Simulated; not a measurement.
**N_i (void) (−1) in a 54-atom cell of SiC (F-43m)**

Aim: the structure, spin and electronic states of N_i (void) in SiC (F-43m) with charge −1. The model is a cell of 54 host atoms with 1 N put in.

Program: an electronic-structure code. Level of theory: plane-wave PAW DFT, r2SCAN; relaxation and single points of a defect supercell at fixed charge in a uniform background. Results are calculated unless marked as measured.

**1. The starting structure**

The cell holds 55 atoms: 27 Si, 27 C and 1 N. Cell: a = 9.242 Å, b = 9.242 Å, c = 9.242 Å, α = 60.0°, β = 60.0°, γ = 60.0°. It derives from SiC (space group F-43m). Nearest the centre at fractional (0.250, 0.250, 0.917): N55 at 0.00 Å, Si25 at 1.89 Å, Si7 at 1.89 Å, Si19 at 1.89 Å, Si29 at 1.89 Å, C20 at 2.18 Å, C8 at 2.18 Å, C2 at 2.18 Å. The cell carries charge −1.

Screening for the image-charge correction: ε∞ = 7.06, ε0 = 10.43, computed on the host (DFPT, PBEsol, on the r2SCAN cell), and a cell off the functional's own equilibrium shifts the ionic part.

The cell's shortest repeat is 9.2 Å.

**2. Relaxation, r2SCAN**

Each atom starts 0.05 Å or so off its site in a random direction: a symmetric start keeps its symmetry, and would miss off-centre moves and Jahn–Teller distortions. Forces are taken on a 2×2×2 shifted mesh. The cell holds 1 electron more than the neutral one, with a uniform background that keeps it neutral on the whole.

qm1.relax/input.yaml reads:

```yaml
crystal:
  lattice:
    - [0.0, 6.53488873, 6.53488873]
    - [6.53488873, 0.0, 6.53488873]
    - [6.53488873, 6.53488873, 0.0]
  atoms:
    - { symbol: Si, position: [0.0, 0.0, 0.0] }
    - { symbol: C, position: [0.08333333, 0.08333333, 0.08333333] }
    - { symbol: Si, position: [0.0, 0.0, 0.33333333] }
    - { symbol: C, position: [0.08333333, 0.08333333, 0.41666667] }
    - { symbol: Si, position: [0.0, 0.0, 0.66666667] }
    - { symbol: C, position: [0.08333333, 0.08333333, 0.75] }
    - { symbol: Si, position: [0.0, 0.33333333, 0.0] }
    - { symbol: C, position: [0.08333333, 0.41666667, 0.08333333] }
    - { symbol: Si, position: [0.0, 0.33333333, 0.33333333] }
    - { symbol: C, position: [0.08333333, 0.41666667, 0.41666667] }
    - { symbol: Si, position: [0.0, 0.33333333, 0.66666667] }
    - { symbol: C, position: [0.08333333, 0.41666667, 0.75] }
    - { symbol: Si, position: [0.0, 0.66666667, 0.0] }
    - { symbol: C, position: [0.08333333, 0.75, 0.08333333] }
    - { symbol: Si, position: [0.0, 0.66666667, 0.33333333] }
    - { symbol: C, position: [0.08333333, 0.75, 0.41666667] }
    - { symbol: Si, position: [0.0, 0.66666667, 0.66666667] }
    - { symbol: C, position: [0.08333333, 0.75, 0.75] }
    - { symbol: Si, position: [0.33333333, 0.0, 0.0] }
    - { symbol: C, position: [0.41666667, 0.08333333, 0.08333333] }
    - { symbol: Si, position: [0.33333333, 0.0, 0.33333333] }
    - { symbol: C, position: [0.41666667, 0.08333333, 0.41666667] }
    - { symbol: Si, position: [0.33333333, 0.0, 0.66666667] }
    - { symbol: C, position: [0.41666667, 0.08333333, 0.75] }
    - { symbol: Si, position: [0.33333333, 0.33333333, 0.0] }
    - { symbol: C, position: [0.41666667, 0.41666667, 0.08333333] }
    - { symbol: Si, position: [0.33333333, 0.33333333, 0.33333333] }
    - { symbol: C, position: [0.41666667, 0.41666667, 0.41666667] }
    - { symbol: Si, position: [0.33333333, 0.33333333, 0.66666667] }
    - { symbol: C, position: [0.41666667, 0.41666667, 0.75] }
    - { symbol: Si, position: [0.33333333, 0.66666667, 0.0] }
    - { symbol: C, position: [0.41666667, 0.75, 0.08333333] }
    - { symbol: Si, position: [0.33333333, 0.66666667, 0.33333333] }
    - { symbol: C, position: [0.41666667, 0.75, 0.41666667] }
    - { symbol: Si, position: [0.33333333, 0.66666667, 0.66666667] }
    - { symbol: C, position: [0.41666667, 0.75, 0.75] }
    - { symbol: Si, position: [0.66666667, 0.0, 0.0] }
    - { symbol: C, position: [0.75, 0.08333333, 0.08333333] }
    - { symbol: Si, position: [0.66666667, 0.0, 0.33333333] }
    - { symbol: C, position: [0.75, 0.08333333, 0.41666667] }
    - { symbol: Si, position: [0.66666667, 0.0, 0.66666667] }
    - { symbol: C, position: [0.75, 0.08333333, 0.75] }
    - { symbol: Si, position: [0.66666667, 0.33333333, 0.0] }
    - { symbol: C, position: [0.75, 0.41666667, 0.08333333] }
    - { symbol: Si, position: [0.66666667, 0.33333333, 0.33333333] }
    - { symbol: C, position: [0.75, 0.41666667, 0.41666667] }
    - { symbol: Si, position: [0.66666667, 0.33333333, 0.66666667] }
    - { symbol: C, position: [0.75, 0.41666667, 0.75] }
    - { symbol: Si, position: [0.66666667, 0.66666667, 0.0] }
    - { symbol: C, position: [0.75, 0.75, 0.08333333] }
    - { symbol: Si, position: [0.66666667, 0.66666667, 0.33333333] }
    - { symbol: C, position: [0.75, 0.75, 0.41666667] }
    - { symbol: Si, position: [0.66666667, 0.66666667, 0.66666667] }
    - { symbol: C, position: [0.75, 0.75, 0.75] }
    - { symbol: "N", position: [0.25, 0.25, 0.916667] }
  host:
    repeats: [3, 3, 3]
    atoms:
      - { symbol: Si, position: [0.0, 0.0, 0.0] }
      - { symbol: C, position: [0.25, 0.25, 0.25] }
total_charge: -1
basis:
  ecutwfc: 500
  xc_grid: 2
hamiltonian:
  xc: r2scan
  pseudopotentials: { kind: paw, paw: { folder: soft_1 } }
kpoints:
  mp_grid: { grid: [2, 2, 2], shift: [0.5, 0.5, 0.5] }
scf:
  occupations: { method: fixed }
  max_iter: 60
output:
  forces: true
  charged_corrections:
    epsilon: 7.06
    static_epsilon: 10.43
    defect_position: [0.25, 0.25, 0.916667]
relax:
  f_tol: 0.02
  max_steps: 80
  random_displacement: { amplitude: 0.05, seed: 702 }
checkpoint:
  write: "../qm1.relax.run"
  compress: false
  write_wavefunctions: true
  write_every: 100000
```

Run with:

```console
$ dft run input.yaml --threads 4 --pin off --max-ram 7536MiB --backend cpu --events-out ev --progress --plain --runs-dir out
```

Numbers of over 12 decimals in the logs are rounded to 6 here.

Output:

```text
[... repeated set-up lines and file paths are left out, and long positions are rounded to six places ...]
Engine: dft, aarch64-unknown-linux-gnu
Pseudopotentials: kind: paw
Pseudopotential: Si, paw, valence charge 4, recommended cutoff 500 eV (meta_gga), soft_1/Si.paw
Pseudopotential: C, paw, valence charge 4, recommended cutoff 500 eV (meta_gga), soft_1/C.paw
Pseudopotential: N, paw, valence charge 5, recommended cutoff 500 eV (meta_gga), soft_1/N.paw
Functional definition: r2SCAN
  parameter k0 = 0.174
  parameter k1 = 0.065
  parameter a1 = 4.9479
  exchange = r2scan_x(k0 = k0, k1 = k1, a1 = a1)
  correlation = r2scan_c
Crystal: 55 atoms, lattice volume = 558.142 Å³
Basis set: ecut = 500 eV, 14163 PW (Γ), exchange–correlation on 144×144×144 points (8 copies of the dense FFT grid, shifted against one another)
Bands: 166, of which v1, the nominal top of the filled ones, is band 111 counted from 1 (110 counted from 0)
Symmetry: 1 space group operations
k-points: 4 of 8 (time reversal used)
Non-local potential: Si, projectors of the file, l = 0: 2, l = 1: 2, l = 2: 1
Non-local potential: C, projectors of the file, l = 0: 2, l = 1: 2, l = 2: 1
Non-local potential: N, projectors of the file, l = 0: 2, l = 1: 2, l = 2: 1
PAW form: soft (Blöchl's): semilocal exchange-correlation on the pseudo side does not see the compensation charge
PAW frozen core: Si, regenerated for the run's functional (the file was generated under x = pbe(κ = 0.804, μ = 0.219515), c = pbe(β = 0.066725))
PAW frozen core: C, regenerated for the run's functional (the file was generated under x = pbe(κ = 0.804, μ = 0.219515), c = pbe(β = 0.066725))
PAW frozen core: N, regenerated for the run's functional (the file was generated under x = pbe(κ = 0.804, μ = 0.219515), c = pbe(β = 0.066725))
PAW one-centre angular grid: Si, 302 points (default); XC on 160 Gauss nodes
PAW one-centre angular grid: C, 302 points (default); XC on 219 of its mesh's 2255 points in the sphere
PAW one-centre angular grid: N, 302 points (default); XC on 160 Gauss nodes
Initial density: superposition of atomic densities (chi_scale 0.1, normalization cell, long waves kept (reshape's long-wave potential 0.25 eV rms))
Initial wavefunctions: pseudopotential atomic-orbital guess
Functional: x = r2scan, c = r2scan; τ floored in thin density (d = 2e-4 eV/Å³)
SCF iter   1: F=—  HF=-24457.154596 eV  |F-HF|=—  |Δ(HF+E_count)|=         —  Δρ=1.32e-1  dr2=1.19e2  dr2_τ=1.40e1  ethr=3.10e-3  ⟨swp⟩=5.0  Hψ=2323  notcnv=0  defer=210
preconditioner: auto → Resta (q_TF=auto, 2.340 Å⁻¹)  ε∞=4.0  [insulator: Δε(μ)=0.022 eV  Ē_g=13.556 eV  n_scr=112 (ndim 8)  ℏωp=23.4 eV  f_vac=0.000  ε∞_Penn≈4.0]
SCF iter   2: F=—  HF=-24428.317883 eV  |F-HF|=—  |Δ(HF+E_count)|=    2.88e1  Δρ=5.04e-2  dr2=1.31e1  dr2_τ=1.39e0  ethr=3.10e-3  ⟨swp⟩=3.2  Hψ=1458  notcnv=0  defer=204
SCF iter   3: F=—  HF=-24429.093612 eV  |F-HF|=—  |Δ(HF+E_count)|=   7.76e-1  Δρ=2.48e-2  dr2=2.79e0  dr2_τ=1.48e-1  ethr=3.10e-3  ⟨swp⟩=2.2  Hψ=1045  notcnv=0  defer=210
SCF iter   4: F=—  HF=-24429.427617 eV  |F-HF|=—  |Δ(HF+E_count)|=   3.34e-1  Δρ=1.95e-2  dr2=2.43e0  dr2_τ=1.52e-1  ethr=1.26e-3  ⟨swp⟩=3.0  Hψ=930  notcnv=0  defer=212
SCF iter   5: F=—  HF=-24429.190329 eV  |F-HF|=—  |Δ(HF+E_count)|=   2.37e-1  Δρ=8.49e-3  dr2=2.67e-1  dr2_τ=1.34e-2  ethr=1.09e-3  ⟨swp⟩=2.0  Hψ=704  notcnv=0  defer=212
SCF iter   6: F=—  HF=-24429.183494 eV  |F-HF|=—  |Δ(HF+E_count)|=   6.83e-3  Δρ=3.64e-3  dr2=7.41e-2  dr2_τ=5.01e-3  ethr=1.20e-4  ⟨swp⟩=2.5  Hψ=731  notcnv=0  defer=212
SCF iter   7: F=—  HF=-24429.179550 eV  |F-HF|=—  |Δ(HF+E_count)|=   3.94e-3  Δρ=1.39e-3  dr2=7.66e-3  dr2_τ=2.26e-4  ethr=3.34e-5  ⟨swp⟩=2.0  Hψ=496  notcnv=0  defer=212
SCF iter   8: F=—  HF=-24429.181014 eV  |F-HF|=—  |Δ(HF+E_count)|=   1.46e-3  Δρ=3.08e-3  dr2=3.45e-2  dr2_τ=1.16e-3  ethr=3.45e-6  ⟨swp⟩=2.0  Hψ=1068  notcnv=0  defer=212  recentre
SCF iter   9: F=—  HF=-24429.179673 eV  |F-HF|=—  |Δ(HF+E_count)|=   1.34e-3  Δρ=7.42e-4  dr2=1.92e-3  dr2_τ=3.79e-5  ethr=3.45e-6  ⟨swp⟩=2.0  Hψ=967  notcnv=0  defer=212
SCF iter  10: F=—  HF=-24429.179861 eV  |F-HF|=—  |Δ(HF+E_count)|=   1.88e-4  Δρ=2.09e-4  dr2=1.52e-4  dr2_τ=4.95e-6  ethr=8.63e-7  ⟨swp⟩=1.0  Hψ=469  notcnv=0  defer=212
SCF iter  11: F=—  HF=-24429.179901 eV  |F-HF|=—  |Δ(HF+E_count)|=   4.04e-5  Δρ=1.44e-4  dr2=8.94e-5  dr2_τ=3.61e-6  ethr=6.83e-8  ⟨swp⟩=2.0  Hψ=913  notcnv=0  defer=212
SCF iter  12: F=-24429.179893 eV  HF=-24429.179898 eV  |F-HF|=4.57e-6  |Δ(HF+E_count)|=   3.33e-6  Δρ=3.53e-5  dr2=6.80e-6  dr2_τ=3.37e-7  ethr=4.50e-9  ⟨swp⟩=4.0  Hψ=2105  notcnv=0
SCF 1 converged in 12 iterations: F = -24429.179893 eV  dr2 = 6.80e-6
  greatest PAW one-centre occupation: 0.857 electrons in one spin orbital (limit 2), on the N atom at site 54 (counted from 0), in its partial waves of l = 0
relax step   1: F+E_penalty+E_count = -24429.17989349 eV  Δ(F+E_penalty+E_count) = +0.000e0 eV  max|allowed force component| = 3.220e0 eV/Å  Δτ_max = 0.0000 Å  (12 SCF iters, dr2 threshold 1.00e-5 eV, accepted)
[... the SCF cycles and remarks between the steps are left out from here to the last step ...]
relax step   2: F+E_penalty+E_count = -24431.44150856 eV  Δ(F+E_penalty+E_count) = -2.262e0 eV  max|allowed force component| = 1.738e0 eV/Å  Δτ_max = 0.0993 Å  (7 SCF iters, dr2 threshold 1.00e-4 eV, accepted)
relax step   3: F+E_penalty+E_count = -24432.17231337 eV  Δ(F+E_penalty+E_count) = -7.308e-1 eV  max|allowed force component| = 2.205e0 eV/Å  Δτ_max = 0.2000 Å  (6 SCF iters, dr2 threshold 1.00e-4 eV, accepted)
relax step   4: F+E_penalty+E_count = -24432.79393989 eV  Δ(F+E_penalty+E_count) = -6.216e-1 eV  max|allowed force component| = 7.532e-1 eV/Å  Δτ_max = 0.0995 Å  (6 SCF iters, dr2 threshold 1.00e-4 eV, accepted)
relax step   5: F+E_penalty+E_count = -24432.88700548 eV  Δ(F+E_penalty+E_count) = -9.307e-2 eV  max|allowed force component| = 1.067e0 eV/Å  Δτ_max = 0.0392 Å  (5 SCF iters, dr2 threshold 6.62e-5 eV, accepted)
relax step   6: F+E_penalty+E_count = -24432.96784445 eV  Δ(F+E_penalty+E_count) = -8.084e-2 eV  max|allowed force component| = 1.687e0 eV/Å  Δτ_max = 0.0562 Å  (5 SCF iters, dr2 threshold 1.00e-4 eV, accepted)
relax step   7: F+E_penalty+E_count = -24433.33388973 eV  Δ(F+E_penalty+E_count) = -3.660e-1 eV  max|allowed force component| = 2.327e0 eV/Å  Δτ_max = 0.1910 Å  (6 SCF iters, dr2 threshold 1.00e-4 eV, accepted)
relax step   8: F+E_penalty+E_count = -24433.45791964 eV  Δ(F+E_penalty+E_count) = -1.240e-1 eV  max|allowed force component| = 2.669e0 eV/Å  Δτ_max = 0.1948 Å  (6 SCF iters, dr2 threshold 1.00e-4 eV, accepted)
[...]
relax step  12: F+E_penalty+E_count = -24434.42785243 eV  Δ(F+E_penalty+E_count) = -2.983e-1 eV  max|allowed force component| = 1.327e0 eV/Å  Δτ_max = 0.1954 Å  (6 SCF iters, dr2 threshold 1.00e-4 eV, accepted)
relax step  13: F+E_penalty+E_count = -24434.67459971 eV  Δ(F+E_penalty+E_count) = -2.467e-1 eV  max|allowed force component| = 7.693e-1 eV/Å  Δτ_max = 0.1950 Å  (6 SCF iters, dr2 threshold 1.00e-4 eV, accepted)
relax step  14: F+E_penalty+E_count = -24434.39313265 eV  Δ(F+E_penalty+E_count) = +2.815e-1 eV  max|allowed force component| = 3.340e0 eV/Å  Δτ_max = 0.1957 Å  (6 SCF iters, dr2 threshold 1.00e-4 eV, rejected (line search))
relax step  15: F+E_penalty+E_count = -24434.82178349 eV  Δ(F+E_penalty+E_count) = -1.472e-1 eV  max|allowed force component| = 1.815e-1 eV/Å  Δτ_max = 0.0978 Å  (7 SCF iters, accepted)
relax step  16: F+E_penalty+E_count = -24434.81798695 eV  Δ(F+E_penalty+E_count) = +3.797e-3 eV  max|allowed force component| = 5.656e-1 eV/Å  Δτ_max = 0.1000 Å  (6 SCF iters, dr2 threshold 2.06e-6 eV, rejected (line search))
relax step  17: F+E_penalty+E_count = -24434.83137826 eV  Δ(F+E_penalty+E_count) = -9.595e-3 eV  max|allowed force component| = 9.561e-2 eV/Å  Δτ_max = 0.0491 Å  (7 SCF iters, accepted)
relax step  18: F+E_penalty+E_count = -24434.83596143 eV  Δ(F+E_penalty+E_count) = -4.583e-3 eV  max|allowed force component| = 1.843e-1 eV/Å  Δτ_max = 0.0500 Å  (6 SCF iters, dr2 threshold 5.71e-7 eV, accepted)
relax step  19: F+E_penalty+E_count = -24434.84368345 eV  Δ(F+E_penalty+E_count) = -7.722e-3 eV  max|allowed force component| = 1.941e-1 eV/Å  Δτ_max = 0.0718 Å  (5 SCF iters, dr2 threshold 9.42e-6 eV, accepted)
relax step  20: F+E_penalty+E_count = -24434.85232909 eV  Δ(F+E_penalty+E_count) = -8.646e-3 eV  max|allowed force component| = 1.715e-1 eV/Å  Δτ_max = 0.0914 Å  (5 SCF iters, dr2 threshold 3.77e-5 eV, accepted)
relax step  21: F+E_penalty+E_count = -24434.85393141 eV  Δ(F+E_penalty+E_count) = -1.602e-3 eV  max|allowed force component| = 3.706e-2 eV/Å  Δτ_max = 0.0111 Å  (4 SCF iters, dr2 threshold 2.30e-5 eV, accepted)
SCF iter   1: F=—  HF=-24434.854258 eV  |F-HF|=—  |Δ(HF+E_count)|=         —  Δρ=1.40e-4  dr2=8.13e-5  dr2_τ=1.22e-4  ethr=4.63e-7  ⟨swp⟩=5.0  Hψ=1335  notcnv=0  defer=212
SCF iter   2: F=—  HF=-24434.854029 eV  |F-HF|=—  |Δ(HF+E_count)|=   2.29e-4  Δρ=6.92e-5  dr2=1.90e-5  dr2_τ=8.74e-7  ethr=3.66e-8  ⟨swp⟩=2.0  Hψ=1140  notcnv=0  defer=212
SCF iter   3: F=—  HF=-24434.854026 eV  |F-HF|=—  |Δ(HF+E_count)|=   2.55e-6  Δρ=2.08e-5  dr2=1.81e-6  dr2_τ=4.06e-7  ethr=8.56e-9  ⟨swp⟩=2.0  Hψ=915  notcnv=0  defer=212
SCF iter   4: F=-24434.854026 eV  HF=-24434.854026 eV  |F-HF|=3.21e-8  |Δ(HF+E_count)|=   3.95e-8  Δρ=5.11e-6  dr2=8.47e-8  dr2_τ=5.04e-9  ethr=4.50e-11  ⟨swp⟩=4.0  Hψ=2775  notcnv=0
SCF 22 converged in 4 iterations: F = -24434.854026 eV  dr2 = 8.47e-8
relax step  22: F+E_penalty+E_count = -24434.85402628 eV  Δ(F+E_penalty+E_count) = -9.487e-5 eV  max|allowed force component| = 8.368e-3 eV/Å  Δτ_max = 0.0018 Å  (4 SCF iters, accepted)
NSCF: frozen V_eff on 4 k-points
the band table was solved once a step of the walk had ended and its energy, with any forces and stress, was formed, with the checks that follow a solve (3788 applications of the Hamiltonian). They found nothing against the state; [...]
iter 1 solved again at ethr=3.82e-11 eV; its pass at ethr=3.10e-3 eV (dr2=8.47e-8 eV) is discarded
SCF iter   1: F=—  HF=-24434.854026 eV  |F-HF|=—  |Δ(HF+E_count)|=         —  Δρ=5.11e-6  dr2=8.47e-8  dr2_τ=5.05e-9  ethr=3.82e-11  ⟨swp⟩=1.0  Hψ=1844  notcnv=0
SCF iter   2: F=-24434.854026 eV  HF=-24434.854026 eV  |F-HF|=1.51e-8  |Δ(HF+E_count)|=   2.88e-8  Δρ=3.03e-6  dr2=2.98e-8  dr2_τ=9.79e-10  ethr=3.81e-11  ⟨swp⟩=4.0  Hψ=1874  notcnv=0
SCF 23 converged in 2 iterations: F = -24434.854026 eV  dr2 = 2.98e-8
NSCF: frozen V_eff on 4 k-points
the band table was solved once a step of the walk had ended and its energy, with any forces and stress, was formed, with the checks that follow a solve (2466 applications of the Hamiltonian). They found nothing against the state; [...]
SCF converged after 2 iterations
Free energy (F): -24434.854026 eV
Harris-Foulkes:  -24434.854026 eV  (|F-HF|=1.51e-8)
Internal energy: -24434.854026 eV  (E = F + TS)
E sigma→0 (E₀):  -24434.854026 eV
Fermi energy:    10.902732 eV
--- Per-component energies (eV) ---
  E_band       = 727.114214
  E_kinetic    = 3786.995210
  E_local      = -2869.108167  (includes V_loc(G=0)·N_el)
  E_nonlocal   = 1230.541737
  E_hartree    = 996.253138
  E_xc         = -2816.046069
  E_vxc        = -3290.364604  (∫ρ·V_xc dr)
  E_paw        = -16870.899587  (= ΣΔE_a)
  E_vpaw       = -277.776141  (= ΣTr[D̂ρ^β])
  E_aug_tail   = 0.000396  (compensation charges beyond the density's cutoff)
  E_vtau       = 154.319705  (kinetic-family band-sum trace: ∫τ·v_τ [+ j·A + Jᵃ·Aᵃ] dr)
  E_ewald      = -7889.828531
  E_core_change = -2.762153  (= ΣΔE_core)
  E_smearing   = -0.000000  (= −TS)
  E_closure    = -0.000000  (closes the sum)
  E_deformation_potential = -18.274623  (in the stress; not in F)
  Σ components = -24434.854026   (vs F -24434.854026, Δ=0.00e0)
--- Forces (eV/Å), atoms counted from 1 ---
  atom   1  Si    -0.00142310     0.00042923    -0.00018268
  atom   2  C      0.00056743    -0.00128026     0.00043760
  [... 4 atoms left out ...]
  atom   7  Si     0.00143971     0.00145755    -0.00244262
  atom   8  C     -0.00118731    -0.00254514    -0.00018208
  [... 10 atoms left out ...]
  atom  19  Si    -0.00078699     0.00002680    -0.00167117
  atom  20  C     -0.00063311    -0.00055015     0.00101157
  [... 3 atoms left out ...]
  atom  24  C     -0.00011348    -0.00050543     0.00096911
  atom  25  Si     0.00161011    -0.00012855     0.00089420
  [... 3 atoms left out ...]
  atom  29  Si    -0.00585136     0.00586246     0.00440749
  atom  30  C     -0.00030826    -0.00014454     0.00020827
  [... 24 atoms left out ...]
  atom  55  N     -0.00107585     0.00381396     0.00199552
  max |Σ_I F_I| component: 3.79e-3 eV/Å
--- Charged-cell corrections in eV (Makov–Payne, q = -1.000 e, ε = 10.430) ---
  F (periodic)     = -24434.854026  (uncorrected; the corrections below are reported, never added to it)
  E_corr1          = +0.242156  (monopole, q²α_M/2εL)
  F Makov-Payne    = -24434.611870  (F + E_corr1; no measured alignment; for a localised charge, not one spread in a band: unchecked)
  no potential alignment in this run, which stands beside a crystal: run the host's input off dft write-host-input, and read the two finished runs by dft place-levels (neither reads a slab, a wire or a sheet, whose cell leaves a vacuum)
--- Band table (eV) ---
  k-point 0: bands = ["-8.7409", "-6.4778", "-5.4843", "-4.9419", [... 158 left out ...] "18.3860", "18.4966", "18.5537", "18.6782"]
  k-point 1: bands = ["-8.7350", "-6.1867", "-5.8142", "-5.4831", [... 158 left out ...] "18.1567", "18.2888", "18.3587", "18.4374"]
  [... further k-points left out ...]
--- Relaxed structure (22 steps of the walk, 20 accepted, 0 SCFs on fresh bases) ---
  F+E_penalty+E_count = -24434.85402628 eV   max|allowed force component| = 8.368e-3 eV/Å
  atoms:
    - { symbol: Si, position: [0.002292, -0.000604, 0.000920] }
    - { symbol: C, position: [0.084615, 0.082593, 0.083360] }
    [... 4 atoms left out ...]
    - { symbol: Si, position: [0.004084, 0.335396, -0.001478] }
    - { symbol: C, position: [0.083009, 0.416461, 0.090872] }
    [... 10 atoms left out ...]
    - { symbol: Si, position: [0.335029, -0.000434, -0.000711] }
    - { symbol: C, position: [0.418933, 0.081591, 0.083876] }
    [... 3 atoms left out ...]
    - { symbol: C, position: [0.430795, 0.071046, 0.748595] }
    - { symbol: Si, position: [0.335598, 0.332487, 0.000291] }
    [... 3 atoms left out ...]
    - { symbol: Si, position: [0.378401, 0.313691, 0.664083] }
    - { symbol: C, position: [0.440863, 0.410254, 0.750973] }
    [... 24 atoms left out ...]
    - { symbol: N, position: [0.178582, 0.374993, 0.795418] }
```

The job ended after 8.5 min (4 threads of Arm Neoverse V1, shared host; peak memory 2.8 GiB; 33 min of CPU time).

[end of part 1 of 2]

[Logs are printed without paths, hosts, clocks, repeated set-up lines and the standing remarks that a program may print on its own settings, such as how far it seeks lower states.]

[Hosts, paths, dates, database ids (printed as entryN), source tags and the programs' standing remarks are cut or masked in the printed files.]

[A defect's name tells the site on which it was built; relaxed atoms can leave that site.]

[For some hosts the program warned that the k-mesh of the response run may be too coarse for force constants and the static dielectric constant; such warnings are not shown here.]
